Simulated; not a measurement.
## H_i (6-fold void) in AlH3 (R-3c): charge-transition levels and formation energies

Aim: at which Fermi levels does H_i (6-fold void) in AlH3 (R-3c) change its charge? The model is a cell of 64 host atoms with 1 H put in.

Main program and level: unnamed code; place-levels on PBEsol runs: charge-transition levels and formation energies with image-charge correction and potential alignment at the atomic sites.

## 1. Starting point

The cell holds 65 atoms: 16 Al and 49 H. Its edges and angles: a = 9.317 Å, b = 9.317 Å, c = 9.317 Å, α = 55.6°, β = 55.6°, γ = 55.6°. It derives from AlH3 (space group R-3c). Nearest the centre at fractional (0.091, 0.091, 0.091): H65 at 0.00 Å, H15 at 1.71 Å, H22 at 1.71 Å, H37 at 1.71 Å, H36 at 1.83 Å, H19 at 1.83 Å, H16 at 1.83 Å, Al2 at 2.13 Å.

As a file:

```xyz
65
Lattice="4.3455 2.5088 7.8505 -4.3455 2.5088 7.8505 0.0000 -5.0177 7.8505" Properties=species:S:1:pos:R:3 pbc="T T T"
Al    0.0000    0.0000    5.8878
Al    0.0000    0.0000    0.0000
H    -0.7552    1.2008    4.9065
H     1.4175    0.0536    4.9065
H     0.6623    1.2544    6.8691
H    -1.4175   -0.0536    6.8691
H     0.7552   -1.2008    6.8691
H    -0.6623   -1.2544    4.9065
Al    0.0000   -2.5088    9.8131
Al    0.0000   -2.5088    3.9252
H    -0.7552   -1.3081    8.8318
H     1.4175   -2.4552    8.8318
H     0.6623   -1.2544   10.7944
H    -1.4175   -2.5625   10.7944
H     0.7552   -3.7096   10.7944
H    -0.6623   -3.7633    8.8318
Al   -2.1727    1.2544    9.8131
Al   -2.1727    1.2544    3.9252
H    -2.9279    2.4552    8.8318
H    -0.7552    1.3081    8.8318
H    -1.5104    2.5088   10.7944
H    -3.5902    1.2008   10.7944
H    -1.4175    0.0536   10.7944
H    -2.8350    0.0000    8.8318
Al   -2.1727   -1.2544   13.7383
Al   -2.1727   -1.2544    7.8505
H    -2.9279   -0.0536   12.7570
H    -0.7552   -1.2008   12.7570
H    -1.5104    0.0000   14.7196
H    -3.5902   -1.3081   14.7196
H    -1.4175   -2.4552   14.7196
H    -2.8350   -2.5088   12.7570
Al    2.1727    1.2544    9.8131
Al    2.1727    1.2544    3.9252
H     1.4175    2.4552    8.8318
H     3.5902    1.3081    8.8318
H     2.8350    2.5088   10.7944
H     0.7552    1.2008   10.7944
H     2.9279    0.0536   10.7944
H     1.5104    0.0000    8.8318
Al    2.1727   -1.2544   13.7383
Al    2.1727   -1.2544    7.8505
H     1.4175   -0.0536   12.7570
H     3.5902   -1.2008   12.7570
H     2.8350    0.0000   14.7196
H     0.7552   -1.3081   14.7196
H     2.9279   -2.4552   14.7196
H     1.5104   -2.5088   12.7570
Al    0.0000    2.5088   13.7383
Al    0.0000    2.5088    7.8505
H    -0.7552    3.7096   12.7570
H     1.4175    2.5625   12.7570
H     0.6623    3.7633   14.7196
H    -1.4175    2.4552   14.7196
H     0.7552    1.3081   14.7196
H    -0.6623    1.2544   12.7570
Al    0.0000    0.0000   17.6635
Al    0.0000    0.0000   11.7757
H    -0.7552    1.2008   16.6822
H     1.4175    0.0536   16.6822
H     0.6623    1.2544   18.6448
H    -1.4175   -0.0536   18.6448
H     0.7552   -1.2008   18.6448
H    -0.6623   -1.2544   16.6822
H     0.0000    0.0000    2.1330
```

Known beforehand: the electronic dielectric constant, (4.97, 4.97, 5.17), and the static one, (11.61, 11.61, 14.44), computed on the host (DFPT, PBEsol).

The cell's shortest repeat is 8.7 Å.

## 2. Charge states

Levels follow from differences of total energies between charge states, each relaxed by itself.

Each atom starts 0.08 Å or so off its site in a random direction: a symmetric start keeps its symmetry, and would miss off-centre moves and Jahn–Teller distortions. Forces are taken at one point at (¼, ¼, ¼). The cell holds 1 electron more than the neutral one, with a uniform background that keeps it neutral on the whole.

One of the inputs; charge, spin and start change from state to state.

The input, qm1.relax/input.yaml:

```yaml
crystal:
  lattice:
    - [2.17272665, 1.25442433, 3.92522725]
    - [-2.17272665, 1.25442433, 3.92522725]
    - [0.0, -2.50884861, 3.92522727]
  atoms:
    - { symbol: Al, position: [0.5, 0.5, 0.5] }
    - { symbol: Al, position: [0.0, 0.0, 0.0] }
    - { symbol: H, position: [0.40241194, 0.75, 0.09758806] }
    - { symbol: H, position: [0.75, 0.09758806, 0.40241194] }
    - { symbol: H, position: [0.90241194, 0.59758806, 0.25] }
    - { symbol: H, position: [0.25, 0.90241194, 0.59758806] }
    - { symbol: H, position: [0.59758806, 0.25, 0.90241194] }
    - { symbol: H, position: [0.09758806, 0.40241194, 0.75] }
  supercell: [2, 2, 2]
  defects:
    - { interstitial: { symbol: H, position: [0.090567, 0.090567, 0.090567] } }
total_charge: -1
basis:
  ecutwfc: 420
  xc_grid: 2
hamiltonian:
  xc: pbesol
kpoints:
  mp_grid: { grid: [1, 1, 1], shift: [0.25, 0.25, 0.25] }
scf:
  occupations: { method: fixed }
  max_iter: 80
output:
  forces: true
  charged_corrections:
    epsilon: [4.97, 4.97, 5.17]
    static_epsilon: [11.61, 11.61, 14.44]
relax:
  f_tol: 0.02
  max_steps: 80
  random_displacement: { amplitude: 0.08, seed: 6241 }
checkpoint:
  write: "../qm1.relax.run"
  compress: false
  write_wavefunctions: true
  write_every: 100000
```

The run is started by

```bash
dft run input.yaml --threads 2 --pin off --max-ram 3768MiB --backend cpu --events-out ev --progress --plain --runs-dir out
```

The run of this state that the levels use, under PBEsol:

The input, qm1.point/input.yaml:

```yaml
crystal:
  checkpoint: "../qm1.relax.run"
  host: checkpoint
total_charge: -1
basis:
  ecutwfc: 420
  xc_grid: 2
hamiltonian:
  xc: pbesol
kpoints:
  mp_grid: { grid: [1, 1, 1], shift: [0.25, 0.25, 0.25] }
scf:
  occupations: { method: fixed }
  max_iter: 80
output:
  forces: true
  eigenvalues: true
  charged_corrections:
    epsilon: [4.97, 4.97, 5.17]
    static_epsilon: [11.61, 11.61, 14.44]
    defect_position: [0.090567, 0.090567, 0.090567]
  eigenstates: { localisation: true }
  populations: true
  band_densities: [{ bands: [v1, v1] }, { bands: [c1, c1] }]
  write_density: true
  write_potential: true
  volumetric_format: npy
  elf: true
checkpoint:
  read: "../qm1.relax.run"
  write: "../qm1.point.run"
  compress: false
  write_wavefunctions: false
  write_every: 100000
```

Relaxations under PBEsol at one point at (¼, ¼, ¼); times on 2 threads of Intel Xeon Platinum 8259CL at 2.50GHz (Skylake/Cascade Lake), shared host:

```tsv
charge	moment (μB)	occupations	outcome	steps	largest displacement against the far atoms (Å)	time
−1	0	fixed	converged	27	0.88	83 s
0	1	fixed	converged	20	0.84	2.3 min
+1	0	fixed	converged	14	1.67	43 s
```

Single points under PBEsol at one point at (¼, ¼, ¼); times on 2 threads of Intel Xeon Platinum 8259CL at 2.50GHz (Skylake/Cascade Lake), shared host:

```tsv
charge	moment (μB)	occupations	outcome	time
−1	0	fixed	converged	4.3 s
0	1	fixed	converged	18 s
+1	0	fixed	converged	4.3 s
```

Distances (Å) from H65 to the nearest atoms after relaxation with PBEsol:

```tsv
charge	moment (μB)	1.	2.	3.	4.	5.	6.
−1	0	Al 1.74	Al 1.77	H 1.97	H 2.02	H 2.13	H 2.22
0	1	H 0.86	H 1.66	H 1.66	H 2.37	H 2.37	H 2.38
+1	0	H 0.80	H 1.93	Al 2.20	Al 2.22	H 2.24	H 2.25
```

## 3. place-levels, PBEsol

A charged cell interacts with its images and the background, and its potential has another zero than the host's. place-levels removes the first by a point-charge model, screened by the static dielectric constant since the ions have relaxed around the charge, and the second by comparing potentials at atoms far from the defect.

The host is a run of the defect-free crystal in the same cutoffs, grids and k-points, so that basis and sampling errors cancel in part in the differences. The host is run in a cell of 8 atoms on a matching mesh. Its band edges are searched through the zone by a band path, so the gap is smaller than, or equal to, that on the mesh. Chemical potentials are energies per atom of H (H2 molecule), run with the same functional and cutoff.

The input, levels.point.yaml:

```yaml
host:
  run: host.point.run
states: [qm1.point.run, q0_M1.point.run, qp1.point.run]
geometry_from:
  qm1.point.run: qm1.relax.run
  q0_M1.point.run: q0_M1.relax.run
  qp1.point.run: qp1.relax.run
  host.point.run: host.relax.run
chemical_potentials:
  H:
    energy: -15.609288
    dataset: "<sha256 of the dataset>"
```

The run is started by

```bash
dft place-levels levels.point.yaml -- --threads 2 --pin off --max-ram 3768MiB
```

Numbers of over 12 decimals in the logs are rounded to 6 here.

The log of the run:

```text
[... repeated set-up lines and file paths are left out, and long positions are rounded to six places ...]
(+1/0) 2.838 eV above the valence edge, in the conduction band; not on the lower envelope
(0/-1) 2.294 eV above the valence edge, 0.038 eV under the conduction edge; not on the lower envelope
(+1/-1) 2.566 eV above the valence edge, in the conduction band: charges between them are lowest nowhere
formation energy of charge +1: -1.089 eV with the Fermi level at the valence edge
formation energy of charge 0: +1.748 eV with the Fermi level at the valence edge
formation energy of charge -1: +4.043 eV with the Fermi level at the valence edge
  edges by pbesol, gap 2.332 eV; the host is sampled to repeats of 8.69 Å
  the defect's cells are sampled to repeats of 8.69 Å, like sampling
  charge +1: -9160.9196 eV with its correction of +0.239 eV, at epsilon [11.61, 11.61, 14.44], aligned at sites: +0.0307 eV, mean over 8 atomic sites at or beyond 4.35 Å from the defect at [0.0906, 0.0906, 0.0906], with +0.000000 for the charge's moments and [...]
  charge 0: +0.000 eV for its dipole among its images, +0.000 omitted
  charge -1: -9152.6864 eV with its correction of +0.111 eV, at epsilon [11.61, 11.61, 14.44], aligned at sites: +0.0973 eV, mean over 8 atomic sites at or beyond 4.35 Å from the defect at [0.0906, 0.0906, 0.0906], with +0.000000 for the charge's moments and [...]
  of states[2] (qp1.point.run): how wide its charge is, is not read beside other atoms or cores, and a band state would take no correction. [...]
  of states[1] (q0_M1.point.run): its displacements don't fall off away from the defect: farther atoms stand 0.021 Å off the host's places. [...]
  of states[0] (qm1.point.run): how wide its charge is, is not read beside other atoms or cores, and a band state would take no correction. [...]
```

Elapsed: 0.24 s, on 2 threads of Intel Xeon Platinum 8259CL at 2.50GHz (Skylake/Cascade Lake), shared host.

Under PBEsol the gap is 2.33 eV, (+1/0) 2.84 (outside the gap), (0/−1) 2.29 eV.

Levels between the charges placed, in eV above the valence top:

```tsv
	gap (eV)	(+1/0)	(0/−1)
PBEsol	2.33	2.84	2.29
```

Corrections by state:

```tsv
charge	moment (μB)	image terms and alignment (eV)	band filling (eV)	ε used	over the lowest of its charge, as the program ranks them, band filling apart (eV)
+1	0.0	0.239	-	principal values (11.61, 11.61, 14.44)	0.000
0	1.0	0.000	-	-	0.000
−1	0.0	0.111	-	principal values (11.61, 11.61, 14.44)	0.000
```

From the program's caveats on the states, each cut to its opening words:

- charge +1, −1: how wide its charge is, is not read beside other atoms or cores, and a band state would take no correction
- charge +1: its alignment with the host at atomic sites is doubtful: the bonds of the host's hydrogens, which are not read, differ in the charged cell from the host's by [...]
- charge 0 (1 μB): its displacements don't fall off away from the defect: farther atoms stand 0.021 Å off the host's places
- charge 0 (1 μB): flagged: stability check not made
- charge −1: its alignment with the host at atomic sites is doubtful: the mean over the far sites moves by +0.0536 eV from their farther parts to their nearer, more than [...]
- charge −1: its displacements don't fall off away from the defect: farther atoms stand 0.032 Å off the host's places

The host's formation energy from the elements is -0.030 eV per atom; it sets how far the chemical potentials can move.

Formation energies (eV), Al-rich (Δμ(Al) = 0.00 eV, Δμ(H) = -0.04 eV):

```tsv
charge	Fermi level at the valence top	at the conduction bottom
+1	-1.05	1.28
0	1.79	1.79
−1	4.08	1.75
```

Formation energies (eV), H-rich (Δμ(H) = 0.00 eV, Δμ(Al) = -0.12 eV):

```tsv
charge	Fermi level at the valence top	at the conduction bottom
+1	-1.09	1.24
0	1.75	1.75
−1	4.04	1.71
```

## 4. Levels against the band edges, r2SCAN

r2SCAN on the same structure is run to see how far the result rests on the functional, though not on the errors that semilocal functionals share.

qm1.r2scan/input.yaml, as its differences from qm1.point/input.yaml of step 2:

```diff
@@ -5,6 +5,6 @@
 basis:
-  ecutwfc: 420
+  ecutwfc: 500
   xc_grid: 2
 hamiltonian:
-  xc: pbesol
+  xc: r2scan
 kpoints:
@@ -12,3 +12,3 @@
 scf:
-  occupations: { method: fixed }
+  occupations: { method: fermi_dirac, width: 0.01 }
   max_iter: 80
@@ -27,6 +27,4 @@
   volumetric_format: npy
-  elf: true
 checkpoint:
-  read: "../qm1.relax.run"
-  write: "../qm1.point.run"
+  write: "../qm1.r2scan.run"
   compress: false
```

The job ended after 14 s (2 threads; peak memory 0.99 GiB).

The input, levels.r2scan.yaml:

```yaml
host:
  run: host.r2scan.run
states: [qm1.r2scan.run, q0_M1.r2scan.run, qp1.r2scan.run]
geometry_from:
  qm1.r2scan.run: qm1.relax.run
  q0_M1.r2scan.run: q0_M1.relax.run
  qp1.r2scan.run: qp1.relax.run
  host.r2scan.run: host.relax.run
chemical_potentials:
  H:
    energy: -15.945667
    dataset: "<sha256 of the dataset>"
```

The run is started by

```bash
dft place-levels levels.r2scan.yaml -- --threads 2 --pin off --max-ram 3768MiB
```

The log of the run:

```text
(+1/0) 3.413 eV above the valence edge, in the conduction band; not on the lower envelope
[...]
(+1/-1) 3.024 eV above the valence edge, 0.152 eV under the conduction edge: charges between them are lowest nowhere
formation energy of charge +1: -1.142 eV with the Fermi level at the valence edge
formation energy of charge 0: +2.271 eV with the Fermi level at the valence edge
formation energy of charge -1: +4.905 eV with the Fermi level at the valence edge
  edges by r2scan, gap 3.176 eV; the host is sampled to repeats of 8.69 Å
[... the lines on each state left out ...]
```

It took 0.24 s on 2 threads.

Under r2SCAN the gap is 3.18 eV, (+1/0) 3.41 (outside the gap), (0/−1) 2.63 eV; the steps are inverted, so the lowest state changes at (+1/−1) 3.02 eV; the stage before (PBEsol) gave a gap of 2.33 eV and levels within 0.58 eV of these.

## 5. The ladder

Levels between neighbouring charges, in eV above each run's own valence top:

```tsv
	gap (eV)	(+1/0)	(0/−1)	CPU time a state at this stage (restarts are quicker than cold starts)
PBEsol, (¼, ¼, ¼)	2.33	2.84	2.29	17 s
r2SCAN on PBEsol structures, (¼, ¼, ¼)	3.18	3.41	2.63	61 s
```

## 6. Summary of results

```yaml
gap_of_the_host: 2.33 eV (PBEsol)
level_plus_1_over_0: 2.84 eV above the valence top, past the conduction bottom, not a change between lowest states
level_0_minus_1: 2.29 eV above the valence top, not a change between lowest states
lowest_of_the_charges_placed_just_above_the_valence_top_0p02_ev: +1
lowest_of_the_charges_placed_just_below_the_conduction_bottom_0p02_ev: +1
lowest_formation_energy_at_mid_gap_of_the_charges_run_al_rich: 0.12 eV
lowest_formation_energy_at_mid_gap_of_the_charges_run_h_rich: 0.08 eV
```

**Reading.** Of the charges placed (−1, 0 and +1), +1 is the lowest from 0.02 eV above the valence top to 0.02 eV below the conduction bottom, a gap of 2.33 eV. Charges above +1 were not placed, so these runs say nothing of levels that involve them. States placed: +1 at 0 μB; 0 at 1 μB; −1 at 0 μB. Other spin states or structures, where not listed, weren't placed. At charge −1, 0 and +1 the atom put in ends up to 1.7 Å from its starting place, so the name tells the start alone and the levels can join different sites. At these k-points the host's energy lies 0.021 eV an atom over its dense-mesh value, so formation energies, which change the electron count of bands, can be off by tenths of an eV. The program doubts the alignment of potentials for at least one state, a sign that the cell is small. Keep in mind: one k-point off the zone centre stands for the whole zone; the images are only 8.7 Å apart; PBEsol makes the gap too small and tends to spread out bound carriers.

[Logs are printed without paths, hosts, clocks, repeated set-up lines and the standing remarks that a program may print on its own settings, such as how far it seeks lower states.]

[Hosts, paths, dates, database ids (printed as entryN), source tags and the programs' standing remarks are cut or masked in the printed files.]

[Where a table of states has a column of steps, it counts the stored structures, which are thinned; the runs took as many ionic steps or more.]

[A defect's name tells the site on which it was built; relaxed atoms can leave that site.]

[For some hosts the program warned that the k-mesh of the response run may be too coarse for force constants and the static dielectric constant; such warnings are not shown here.]
